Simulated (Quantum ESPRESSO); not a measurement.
# Moments of EuNbO3 from a parallel start, part 2 of 2

Does EuNbO3 keep a moment from a parallel start?

Quantum ESPRESSO 7.5; PBE with U = 3.6 eV on Eu f (atomic projectors); plane waves with SSSP 1.3 efficiency PBE potentials, no spin-orbit coupling.

So far, absolute magnetization (μB): step 2 (start 1: ferro +) 7.07.

The database entry behind the starting cell lists a temperature of 500 K, so it need not match the best structure at ambient conditions.

## 5. The lowest state again, with its states saved

File pw.in:

```
&CONTROL
  calculation = 'scf'
  prefix = 'pwscf'
  outdir = './tmp'
  pseudo_dir = './pseudo'
  disk_io = 'low'
/
&SYSTEM
  ibrav = 0
  celldm(1) = 8
  nat = 5
  ntyp = 3
  ecutwfc = 55
  ecutrho = 440
  nbnd = 41
  occupations = 'smearing'
  smearing = 'fd'
  degauss = 0.00073499
  nspin = 2
  starting_magnetization(1) = 0.4118
  starting_magnetization(2) = 0
  starting_magnetization(3) = 0
/
&ELECTRONS
  conv_thr = 1d-08
  electron_maxstep = 150
  mixing_beta = 0.3
/
ATOMIC_SPECIES
Eu    151.9640 Eu.paw.z_17.atompaw.wentzcovitch.v1.2.upf
Nb     92.9064 Nb.pbe-spn-kjpaw_psl.0.3.0.UPF
O      15.9990 O.pbe-n-kjpaw_psl.0.1.UPF
CELL_PARAMETERS alat
   0.9513660823393    0.0000000000000    0.0000000000000
   0.0000000000000    0.9513660823393    0.0000000000000
   0.0000000000000    0.0000000000000    0.9513660823393
ATOMIC_POSITIONS crystal
Eu      0.5000000000    0.5000000000    0.5000000000
Nb      0.0000000000    0.0000000000    0.0000000000
O       0.5000000000    0.0000000000    0.0000000000
O       0.0000000000    0.5000000000    0.0000000000
O       0.0000000000    0.0000000000    0.5000000000
K_POINTS automatic
6 6 6 0 0 0
HUBBARD {atomic}
U Eu-4f 3.6000
```

Started as:

```bash
$ OMP_NUM_THREADS=1 mpirun -n 2 pw.x -nk 2 -in pw.in > pw.out
```

Log:

```text
     [... lines left out ...]
Program PWSCF v.7.5 starts
     [... lines left out ...]
     number of atoms/cell      =            5
     [... lines left out ...]
     number of electrons       =        48.00
     number of Kohn-Sham states=           41
     kinetic-energy cutoff     =      55.0000  Ry
     charge density cutoff     =     440.0000  Ry
     scf convergence threshold =      1.0E-08
     [... lines left out ...]
     48 Sym. Ops., with inversion, found
     [... lines left out ...]
     number of k points=    20  Fermi-Dirac smearing, width (Ry)=  0.0007
     [... lines left out ...]
     iteration # 18     ecut=    55.00 Ry     beta= 0.30
     [... lines left out ...]
     Magnetic moment per site  (integrated on atomic sphere of radius R)
     atom   1 (R=0.277)  charge= 14.4235  magn=  6.8216
     atom   2 (R=0.196)  charge=  8.2091  magn= -0.0101
     atom   3 (R=0.196)  charge=  5.5734  magn= -0.0128
     atom   4 (R=0.196)  charge=  5.5734  magn= -0.0128
     atom   5 (R=0.196)  charge=  5.5734  magn= -0.0128
     [... lines left out ...]
     Tr[ns(  1)] (up, down, total) =   6.92674  0.02357  6.95031
     [... lines left out ...]
     the Fermi energy is    15.1585 ev
!    total energy              =   -1102.36993296 Ry
     [... lines left out ...]
     estimated scf accuracy    <          8.6E-09 Ry
     smearing contrib. (-TS)   =      -0.00006419 Ry
     [... lines left out ...]
     total magnetization       =     6.96 Bohr mag/cell
     absolute magnetization    =     7.07 Bohr mag/cell
     convergence has been achieved in  18 iterations
```

Elapsed: 1.7 min, on 2 MPI ranks of Arm Neoverse V2, shared host; peak memory 0.92 GiB.

Read from the output:

```yaml
smearing_term_ts: 8.73e-4 eV
magnetization: 6.962 μB
absolute_magnetization: 7.073 μB
final_state: ferromagnetic
largest_moment: 6.822 μB
```

## 6. Projections on atomic orbitals

projwfc.x projects the saved states on orthogonalised atomic orbitals of the pseudopotential files.

Log:

```text
[banner, memory and clock lines left out]
Program PROJWFC v.7.5 starts

     [... lines left out ...]
     file Eu.paw.z_17.atompaw.wentzcovitch.v1.2.upf: wavefunction(s)  6S 0P 5D 0D 4F 0F renormalized
     file Nb.pbe-spn-kjpaw_psl.0.3.0.UPF: wavefunction(s)  4S 4P renormalized
     file O.pbe-n-kjpaw_psl.0.1.UPF: wavefunction(s)  2P renormalized

     IMPORTANT: XC functional enforced from input :
     Exchange-correlation= PBE
                           (   1   4   3   4   0   0   0)
     Any further DFT definition will be discarded
     Please, verify this is what you really want

     G-vector sticks info

     Check: negative core charge=   -0.000001

     Gaussian broadening (read from input): ngauss,degauss=   0    0.010000

     Calling projwave ....

  Problem Sizes
  natomwfc =           54
  nbnd     =           41
  nkstot   =           40
  npwx     =         3068
  nkb      =           74

     Atomic states used for projection
     (read from pseudopotential files):

     state #   1: atom   1 (Eu ), wfc  1 (l=0 m= 1)
     state #   2: atom   1 (Eu ), wfc  2 (l=0 m= 1)
     state #   3: atom   1 (Eu ), wfc  3 (l=1 m= 1)
     state #   4: atom   1 (Eu ), wfc  3 (l=1 m= 2)
     state #   5: atom   1 (Eu ), wfc  3 (l=1 m= 3)
     state #   6: atom   1 (Eu ), wfc  4 (l=1 m= 1)
     state #   7: atom   1 (Eu ), wfc  4 (l=1 m= 2)
     state #   8: atom   1 (Eu ), wfc  4 (l=1 m= 3)
     state #   9: atom   1 (Eu ), wfc  5 (l=2 m= 1)
     state #  10: atom   1 (Eu ), wfc  5 (l=2 m= 2)
     state #  11: atom   1 (Eu ), wfc  5 (l=2 m= 3)
     state #  12: atom   1 (Eu ), wfc  5 (l=2 m= 4)
     state #  13: atom   1 (Eu ), wfc  5 (l=2 m= 5)
     state #  14: atom   1 (Eu ), wfc  6 (l=2 m= 1)
[...]
state #  21: atom   1 (Eu ), wfc  7 (l=3 m= 3)
     state #  22: atom   1 (Eu ), wfc  7 (l=3 m= 4)
     state #  23: atom   1 (Eu ), wfc  7 (l=3 m= 5)
     state #  24: atom   1 (Eu ), wfc  7 (l=3 m= 6)
     state #  25: atom   1 (Eu ), wfc  7 (l=3 m= 7)
     state #  26: atom   1 (Eu ), wfc  8 (l=3 m= 1)
     state #  27: atom   1 (Eu ), wfc  8 (l=3 m= 2)
     state #  28: atom   1 (Eu ), wfc  8 (l=3 m= 3)
     state #  29: atom   1 (Eu ), wfc  8 (l=3 m= 4)
     state #  30: atom   1 (Eu ), wfc  8 (l=3 m= 5)
     state #  31: atom   1 (Eu ), wfc  8 (l=3 m= 6)
     state #  32: atom   1 (Eu ), wfc  8 (l=3 m= 7)
     state #  33: atom   2 (Nb ), wfc  1 (l=0 m= 1)
     state #  34: atom   2 (Nb ), wfc  2 (l=0 m= 1)
     state #  35: atom   2 (Nb ), wfc  3 (l=1 m= 1)
     state #  36: atom   2 (Nb ), wfc  3 (l=1 m= 2)
     state #  37: atom   2 (Nb ), wfc  3 (l=1 m= 3)
     state #  38: atom   2 (Nb ), wfc  4 (l=2 m= 1)
     state #  39: atom   2 (Nb ), wfc  4 (l=2 m= 2)
     state #  40: atom   2 (Nb ), wfc  4 (l=2 m= 3)
     state #  41: atom   2 (Nb ), wfc  4 (l=2 m= 4)
     state #  42: atom   2 (Nb ), wfc  4 (l=2 m= 5)
     state #  43: atom   3 (O  ), wfc  1 (l=0 m= 1)
     state #  44: atom   3 (O  ), wfc  2 (l=1 m= 1)
     state #  45: atom   3 (O  ), wfc  2 (l=1 m= 2)
     state #  46: atom   3 (O  ), wfc  2 (l=1 m= 3)
     state #  47: atom   4 (O  ), wfc  1 (l=0 m= 1)
     state #  48: atom   4 (O  ), wfc  2 (l=1 m= 1)
     state #  49: atom   4 (O  ), wfc  2 (l=1 m= 2)
     state #  50: atom   4 (O  ), wfc  2 (l=1 m= 3)
     state #  51: atom   5 (O  ), wfc  1 (l=0 m= 1)
     state #  52: atom   5 (O  ), wfc  2 (l=1 m= 1)
     state #  53: atom   5 (O  ), wfc  2 (l=1 m= 2)
     state #  54: atom   5 (O  ), wfc  2 (l=1 m= 3)

 [... projections of the bands left out ...]

Lowdin Charges:

     Atom #   1: total charge =  17.1828, s =  2.1579, p =  6.1194, d =  1.3886, f =  7.5169
                 spin up      =  12.0909, s =  1.0839,
                 spin up      =  12.0909, p =  3.0664, pz=  1.0221, px=  1.0221, py=  1.0221,
                 spin up      =  12.0909, d =  0.7741, dz2=  0.1174, dxz=  0.1798, dyz=  0.1798, dx2-y2=  0.1174, dxy=  0.1798,
[...]
spin down    =   5.0919, s =  1.0740,
                 spin down    =   5.0919, p =  3.0530, pz=  1.0177, px=  1.0177, py=  1.0177,
                 spin down    =   5.0919, d =  0.6145, dz2=  0.0903, dxz=  0.1446, dyz=  0.1446, dx2-y2=  0.0903, dxy=  0.1446,
                 spin down    =   5.0919, f =  0.3505, fz3=  0.0380, fxz2=  0.0491, fyz2=  0.0491, fzx2-zy2=  0.0557, fxyz=  0.0694, fx3-3xy2=  0.0446, f3yx2-y3=  0.0446,
                 polarization =   6.9990, s =  0.0099, p =  0.0135, d =  0.1597, f =  6.8159
     Atom #   2: total charge =  11.4183, s =  2.2909, p =  5.7850, d =  3.3424, f =  0.0000
                 spin up      =   5.7031, s =  1.1453,
                 spin up      =   5.7031, p =  2.8928, pz=  0.9643, px=  0.9643, py=  0.9643,
                 spin up      =   5.7031, d =  1.6649, dz2=  0.3133, dxz=  0.3461, dyz=  0.3461, dx2-y2=  0.3133, dxy=  0.3461,
                 spin up      =   5.7031, f =  0.0000, fz3=  0.0000, fxz2=  0.0000, fyz2=  0.0000, fzx2-zy2=  0.0000, fxyz=  0.0000, fx3-3xy2=  0.0000, f3yx2-y3=  0.0000,
                 spin down    =   5.7152, s =  1.1456,
                 spin down    =   5.7152, p =  2.8922, pz=  0.9641, px=  0.9641, py=  0.9641,
                 spin down    =   5.7152, d =  1.6775, dz2=  0.3130, dxz=  0.3505, dyz=  0.3505, dx2-y2=  0.3130, dxy=  0.3505,
                 spin down    =   5.7152, f =  0.0000, fz3=  0.0000, fxz2=  0.0000, fyz2=  0.0000, fzx2-zy2=  0.0000, fxyz=  0.0000, fx3-3xy2=  0.0000, f3yx2-y3=  0.0000,
                 polarization =  -0.0121, s = -0.0002, p =  0.0007, d = -0.0126, f =  0.0000
     Atom #   3: total charge =   6.4224, s =  1.6514, p =  4.7710, d =  0.0000, f =  0.0000
                 spin up      =   3.2055, s =  0.8258,
                 spin up      =   3.2055, p =  2.3797, pz=  0.7885, px=  0.8027, py=  0.7885,
                 spin up      =   3.2055, d =  0.0000, dz2=  0.0000, dxz=  0.0000, dyz=  0.0000, dx2-y2=  0.0000, dxy=  0.0000,
                 spin up      =   3.2055, f =  0.0000, fz3=  0.0000, fxz2=  0.0000, fyz2=  0.0000, fzx2-zy2=  0.0000, fxyz=  0.0000, fx3-3xy2=  0.0000, f3yx2-y3=  0.0000,
                 spin down    =   3.2169, s =  0.8256,
                 spin down    =   3.2169, p =  2.3913, pz=  0.7944, px=  0.8026, py=  0.7944,
                 spin down    =   3.2169, d =  0.0000, dz2=  0.0000, dxz=  0.0000, dyz=  0.0000, dx2-y2=  0.0000, dxy=  0.0000,
                 spin down    =   3.2169, f =  0.0000, fz3=  0.0000, fxz2=  0.0000, fyz2=  0.0000, fzx2-zy2=  0.0000, fxyz=  0.0000, fx3-3xy2=  0.0000, f3yx2-y3=  0.0000,
                 polarization =  -0.0115, s =  0.0002, p = -0.0117, d =  0.0000, f =  0.0000
     Atom #   4: total charge =   6.4224, s =  1.6514, p =  4.7710, d =  0.0000, f =  0.0000
                 spin up      =   3.2055, s =  0.8258,
                 spin up      =   3.2055, p =  2.3797, pz=  0.7885, px=  0.7885, py=  0.8027,
                 spin up      =   3.2055, d =  0.0000, dz2=  0.0000, dxz=  0.0000, dyz=  0.0000, dx2-y2=  0.0000, dxy=  0.0000,
                 spin up      =   3.2055, f =  0.0000, fz3=  0.0000, fxz2=  0.0000, fyz2=  0.0000, fzx2-zy2=  0.0000, fxyz=  0.0000, fx3-3xy2=  0.0000, f3yx2-y3=  0.0000,
                 spin down    =   3.2169, s =  0.8256,
                 spin down    =   3.2169, p =  2.3913, pz=  0.7944, px=  0.7944, py=  0.8026,
                 spin down    =   3.2169, d =  0.0000, dz2=  0.0000, dxz=  0.0000, dyz=  0.0000, dx2-y2=  0.0000, dxy=  0.0000,
                 spin down    =   3.2169, f =  0.0000, fz3=  0.0000, fxz2=  0.0000, fyz2=  0.0000, fzx2-zy2=  0.0000, fxyz=  0.0000, fx3-3xy2=  0.0000, f3yx2-y3=  0.0000,
                 polarization =  -0.0115, s =  0.0002, p = -0.0117, d =  0.0000, f =  0.0000
     Atom #   5: total charge =   6.4224, s =  1.6514, p =  4.7710, d =  0.0000, f =  0.0000
                 spin up      =   3.2055, s =  0.8258,
                 spin up      =   3.2055, p =  2.3797, pz=  0.8027, px=  0.7885, py=  0.7885,
                 spin up      =   3.2055, d =  0.0000, dz2=  0.0000, dxz=  0.0000, dyz=  0.0000, dx2-y2=  0.0000, dxy=  0.0000,
                 spin up      =   3.2055, f =  0.0000, fz3=  0.0000, fxz2=  0.0000, fyz2=  0.0000, fzx2-zy2=  0.0000, fxyz=  0.0000, fx3-3xy2=  0.0000, f3yx2-y3=  0.0000,
                 spin down    =   3.2169, s =  0.8256,
                 spin down    =   3.2169, p =  2.3913, pz=  0.8026, px=  0.7944, py=  0.7944,
                 spin down    =   3.2169, d =  0.0000, dz2=  0.0000, dxz=  0.0000, dyz=  0.0000, dx2-y2=  0.0000, dxy=  0.0000,
                 spin down    =   3.2169, f =  0.0000, fz3=  0.0000, fxz2=  0.0000, fyz2=  0.0000, fzx2-zy2=  0.0000, fxyz=  0.0000, fx3-3xy2=  0.0000, f3yx2-y3=  0.0000,
                 polarization =  -0.0115, s =  0.0002, p = -0.0117, d =  0.0000, f =  0.0000
     Spilling Parameter:   0.0027
```

Run time: 4.1 s. Hardware: 2 MPI ranks; peak memory 0.37 GiB.

```tsv
atom	moment in the sphere (μB)	Löwdin moment (μB)	Löwdin charge (e)
Eu1	6.822	6.999	17.183
Nb2	-0.010	-0.012	11.418
O3	-0.013	-0.011	6.422
O4	-0.013	-0.011	6.422
O5	-0.013	-0.011	6.422
```

## 7. Occupations of the corrected shells in the lowest state

Occupations of the Hubbard shells:

```tsv
block	type	shell	spin	electrons	occupation numbers
1	Eu	4f	up	6.927	0.967 0.992 0.992 0.992 0.995 0.995 0.995
1	Eu	4f	down	0.0236	0.002 0.002 0.002 0.004 0.005 0.005 0.005
```

## 8. What came out

| Item | Value |
| --- | --- |
| state found | ferromagnetic (from ferro +) |
| largest site moment | 6.82 μB |
| state without moments (under the same U) | 8871 meV a seeded atom higher |

**Reading.** Under a U the spinless run pays the Hubbard penalty of a partly filled shell, so its energy overstates what forming the moments gains. The largest moment reads 6.82 μB in the sphere and 7.00 μB by Löwdin projection; a site moment hangs on how space is shared out. No opposed start was run, so this says nothing of the order that the crystal takes. The 4f shell is half filled, so the spin-only picture is fair. In another run degenerate orbitals of a corrected shell are partly filled, so under the U its energy may be too high.

[Logs and program files are shortened in this print: banners, set-up blocks, solver, clock and traceback lines can be left out without a mark of their own.]

[Logs are printed without paths, hosts, clocks, repeated set-up lines and the standing remarks that a program may print on its own settings, such as how far it seeks lower states.]

[Hosts, paths, dates, database ids (printed as entryN), source tags and the programs' standing remarks are cut or masked in the printed files.]

[Where a cell is said to come from a database of computed structures, the database is the Materials Project.]
